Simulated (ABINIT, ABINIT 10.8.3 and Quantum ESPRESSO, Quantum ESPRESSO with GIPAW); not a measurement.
# AgBr in space group Fm-3m: GIPAW and the converse approach side by side

Aim: the absolute shielding of each site of AgBr in space group Fm-3m by linear response (GIPAW) and by the converse method, at several levels, with their costs.

Main program and level: ABINIT 10.8.3 and Quantum ESPRESSO with GIPAW; DFT, plane-wave PAW; levels as the steps name them.

The database entry behind the starting cell differs from later determinations by our own check (about 0.6 % short of the room-temperature cell), so it need not match the best structure at ambient conditions.

## 1. The starting structure

Symmetry: Fm-3m, No. 225, cubic system. Conventional cell: a = 5.740 Å, b = 5.740 Å, c = 5.740 Å, α = 90.00°, β = 90.00°, γ = 90.00°. Nearest to Ag lie 6 Br at 2.87 Å. Br has 6 Ag at 2.87 Å nearest. Farther neighbours and most contacts between anions are not listed.

## 2. GIPAW: ground state

The first road is linear response to a uniform field, which keeps the symmetry and yields every site at once.

A patched development version of Quantum ESPRESSO; PAW files made with ld1.x from the pslibrary 1.0.0 recipes.

Input file scf.in:

```
&control
  calculation = 'scf'
  prefix = 'x'
  outdir = './tmp/'
  pseudo_dir = './'
/
&system
  ibrav = 0
  nat = 2
  ntyp = 2
  ecutwfc = 70
  ecutrho = 420
  nbnd = 20
/
&electrons
  conv_thr = 1.0d-10
  mixing_beta = 0.7
  electron_maxstep = 100
/
ATOMIC_SPECIES
  Ag 107.868 Ag.pbe-spn-kjpaw_psl.1.0.0-gipaw.UPF
  Br 79.904 Br.pbe-dn-kjpaw_psl.1.0.0-gipaw.UPF
CELL_PARAMETERS angstrom
  0.00000000 2.87015000 2.87015000
  2.87015000 0.00000000 2.87015000
  2.87015000 2.87015000 0.00000000
ATOMIC_POSITIONS crystal
  Ag 0.00000000 0.00000000 0.00000000
  Br 0.50000000 0.50000000 0.50000000
K_POINTS automatic
  7 7 7 0 0 0
```

Launch:

```
$ mpirun -np 8 pw.x -nk 8 -in scf.in > scf.out
```

Numbers of over 12 decimals in the logs are rounded to 6 here.

The log of the run:

```text
[...]
as large as its charge; the limit is 4.5
     Functions over the limit replaced by smooth ones with the moment of the charge, as mend_augmentation asks: 1
     This moves results (see INPUT_PW). Waves and levels in the save fit builds from 8.0dev_s219 on
     using ibrav=0 with symmetry is DISCOURAGED, use correct ibrav instead

     bravais-lattice index     =            0
     lattice parameter (alat)  =       7.6704  a.u.
     unit-cell volume          =     319.1100 (a.u.)^3
     number of atoms/cell      =            2
     number of atomic types    =            2
     number of electrons       =        36.00
     number of Kohn-Sham states=           20
     kinetic-energy cutoff     =      70.0000  Ry
     charge density cutoff     =     420.0000  Ry
     scf convergence threshold =      1.0E-10
     mixing beta               =       0.7000
     number of iterations used =            8  plain     mixing
     Exchange-correlation= SLA-PW-PBX-PBC
                           (   1   4   3   4   0   0   0)
[...]
Ag               19.00   107.86800     Ag( 1.00)
     Br               17.00    79.90400     Br( 1.00)

     48 Sym. Ops., with inversion, found
[...]
number of k points=    20
[...]
Dense  grid:    46271 G-vectors     FFT dimensions: (  54,  54,  54)

     Smooth grid:    25125 G-vectors     FFT dimensions: (  45,  45,  45)

     Check: negative core charge=   -0.000023

     Initial potential from superposition of free atoms

     starting charge      35.9997, renormalised to      36.0000
     Starting wfcs are   19 atomic +    1 random wfcs

     Self-consistent Calculation

     iteration #  1     ecut=    70.00 Ry     beta= 0.70
     Davidson diagonalization with overlap
     ethr =  1.00E-02,  avg # of iterations =  3.6

     Threshold (ethr) on eigenvalues was too large:
     Diagonalizing with lowered threshold

     Davidson diagonalization with overlap
     ethr =  4.33E-04,  avg # of iterations =  2.0

     total energy              =   -1008.24317356 Ry
     estimated scf accuracy    <       0.15247847 Ry

     iteration #  2     ecut=    70.00 Ry     beta= 0.70
     Davidson diagonalization with overlap
     ethr =  4.24E-04,  avg # of iterations =  2.7

     total energy              =   -1008.27841493 Ry
     estimated scf accuracy    <       0.16725481 Ry

     iteration #  3     ecut=    70.00 Ry     beta= 0.70
[...]
total energy              =   -1008.31668793 Ry
     estimated scf accuracy    <       0.00095566 Ry

[...]
total energy              =   -1008.31695335 Ry
[...]
iteration #  9     ecut=    70.00 Ry     beta= 0.70
     Davidson diagonalization with overlap
     ethr =  7.13E-11,  avg # of iterations =  2.1

     total energy              =   -1008.31695335 Ry
     estimated scf accuracy    <          1.0E-09 Ry

     iteration # 10     ecut=    70.00 Ry     beta= 0.70
     Davidson diagonalization with overlap
     ethr =  2.79E-12,  avg # of iterations =  2.4

     The highest empty levels of an scf can be off by 1 eV or more

     End of self-consistent calculation
     [one-electron energies left out]

     highest occupied, lowest unoccupied level (ev):     9.0314    9.7755

!    total energy              =   -1008.31695335 Ry
     total all-electron energy =    -15845.249097 Ry
     estimated scf accuracy    <          7.3E-11 Ry

     The total energy is the sum of the following terms:
     one-electron contribution =    -404.99770460 Ry
     hartree contribution      =     206.46851699 Ry
     xc contribution           =     -79.40730934 Ry
     ewald contribution        =    -339.62623373 Ry
     one-center paw contrib.   =    -390.75422268 Ry

     convergence has been achieved in  10 iterations
[...]
JOB DONE.
```

Elapsed: 6.8 s, on 8 MPI ranks of Arm Neoverse V2, shared host; peak memory 0.75 GiB.

## 3. GIPAW: response

Input file nmr.in:

```
&inputgipaw
  job = 'nmr'
  prefix = 'x'
  tmp_dir = './tmp/'
  restart_mode = 'from_scratch'
  verbosity = 'low'
  q_gipaw = 0.01
  spline_ps = .true.
  conv_threshold = 1.0d-11
  use_nmr_macroscopic_shape = .false.
  pawproj(1) = .true.
  pawproj(2) = .true.
/
```

Launch:

```
$ mpirun -np 8 gipaw.x -in nmr.in > nmr.out
```

The log of the run:

```text
[banner, memory and clock lines left out]
[a note of our patched build left out]

     Parallelizing q-star over 1 images

     IMPORTANT: XC functional enforced from input :
     Exchange-correlation= PBE
                           (   1   4   3   4   0   0   0)
     Any further DFT definition will be discarded
     Please, verify this is what you really want

     In Br.pbe-dn-kjpaw_psl.1.0.0-gipaw.UPF the largest augmentation function (projectors 1 and 2, L = 0) is 11.1 times
     as large as its charge; the limit is 4.5
     Functions over the limit replaced by smooth ones with the moment of the charge, as in the saved run: 1

     Check: negative core charge=   -0.000023
[...]
alpha_pv=    180.1133 eV

     spline_ps is .false., expect some extrapolation errors

     q-space interpolation up to    84.00 Rydberg

     GIPAW job: nmr
     NMR macroscopic correction: no
[...]
Computing the magnetic susceptibility     isolve=0    ethr=  0.1000E-10
     Starting from scratch
     k-point #    1 of    20      pool #  1    cpu time:       0.6
[...]
ATTENTION: ik=   5  ibnd= 20  eigenvalues differ too much!
        17.7799     17.4419
     ATTENTION: ik=   5  ibnd= 20  eigenvalues differ too much!
        17.7799     17.2331
     ATTENTION: ik=   5  ibnd= 20  eigenvalues differ too much!
        17.7799     17.4377
     ATTENTION: ik=   5  ibnd= 20  eigenvalues differ too much!
        17.7799     17.4377
     ATTENTION: ik=   5  ibnd= 20  eigenvalues differ too much!
        17.7799     17.4377
     ATTENTION: ik=   5  ibnd= 20  eigenvalues differ too much!
        17.7799     17.4377
[...]
ATTENTION: ik=  10  ibnd= 20  eigenvalues differ too much!
        16.9345     16.6443
     ATTENTION: ik=  10  ibnd= 20  eigenvalues differ too much!
        16.9345     16.6316
     ATTENTION: ik=  10  ibnd= 20  eigenvalues differ too much!
        16.9345     16.6316
     ATTENTION: ik=  10  ibnd= 20  eigenvalues differ too much!
        16.9345     16.5328
     ATTENTION: ik=  10  ibnd= 20  eigenvalues differ too much!
        16.9345     16.5328
[...]
End of magnetic susceptibility calculation

     f-sum rule (1st term):
           -27.2030         -0.0000         -0.0000
            -0.0000        -27.2030         -0.0000
            -0.0000         -0.0000        -27.2030

     f-sum rule (2nd term):
            -2.2263          0.0000         -0.0000
             0.0000         -2.2263         -0.0000
            -0.0000         -0.0000         -2.2263

     f-sum rule (should be   -29.4103):
           -29.4294         -0.0000         -0.0000
            -0.0000        -29.4294         -0.0000
            -0.0000         -0.0000        -29.4294

[... susceptibilities left out ...]
     Contributions to the NMR chemical shifts: -------------------------------

     Macroscopic shape contribution in ppm:                    0.00
             0.0000          0.0000          0.0000
             0.0000          0.0000          0.0000
             0.0000          0.0000          0.0000

     Core contribution in ppm:

     Atom  1  Ag  pos: (  0.000000  0.000000  0.000000)  core sigma:        4475.74
     Atom  2  Br  pos: (  0.707107  0.707107  0.707107)  core sigma:        2721.38

     Bare contribution in ppm:

     Atom  1  Ag  pos: (  0.000000  0.000000  0.000000)  bare sigma:         284.23
[...]
Atom  2  Br  pos: (  0.707107  0.707107  0.707107)  bare sigma:          85.23
[...]
Diamagnetic contribution in ppm:

     Atom  1  Ag  pos: (  0.000000  0.000000  0.000000)  dia sigma:          -8.35
[...]
Atom  2  Br  pos: (  0.707107  0.707107  0.707107)  dia sigma:         341.02
[...]
Paramagnetic contribution in ppm:

     Atom  1  Ag  pos: (  0.000000  0.000000  0.000000)  para sigma:       -1606.54
[...]
Atom  2  Br  pos: (  0.707107  0.707107  0.707107)  para sigma:        -279.90
[...]
Paramagnetic US occ-occ contribution in ppm:

     Atom  1  Ag  pos: (  0.000000  0.000000  0.000000)  para_oo sigma:          -1.04
[...]
Atom  2  Br  pos: (  0.707107  0.707107  0.707107)  para_oo sigma:         -10.03
[...]
Paramagnetic US L_R Q_R contribution in ppm:

     Atom  1  Ag  pos: (  0.000000  0.000000  0.000000)  para_lq sigma:         127.14
[...]
Atom  2  Br  pos: (  0.707107  0.707107  0.707107)  para_lq sigma:        -499.40
[...]
Total NMR chemical shifts in ppm: ---------------------------------------
     (adopting the Simpson convention for anisotropy and asymmetry)-----------

     Atom  1  Ag  pos: (  0.000000  0.000000  0.000000)  Total sigma:        3271.18
[...]
Ag      1    anisotropy:      0.00    eta:    0.0000
[...]
Atom  2  Br  pos: (  0.707107  0.707107  0.707107)  Total sigma:        2358.29
[...]
Br      2    anisotropy:      0.00    eta:    0.0000
[...]
```

Run time: 1.9 min. Hardware: 8 MPI ranks; peak memory 0.61 GiB.

(Part 1 of 2 ends here.)

[Banner, clock, file and dataset-listing lines were taken out of the logs.]

[Logs are printed without paths, hosts, clocks, repeated set-up lines and the standing remarks that a program may print on its own settings, such as how far it seeks lower states.]

[Hosts, paths, dates, database ids (printed as entryN), source tags and the programs' standing remarks are cut or masked in the printed files.]

[This study's Quantum ESPRESSO runs used a patched development version (8.0dev).]
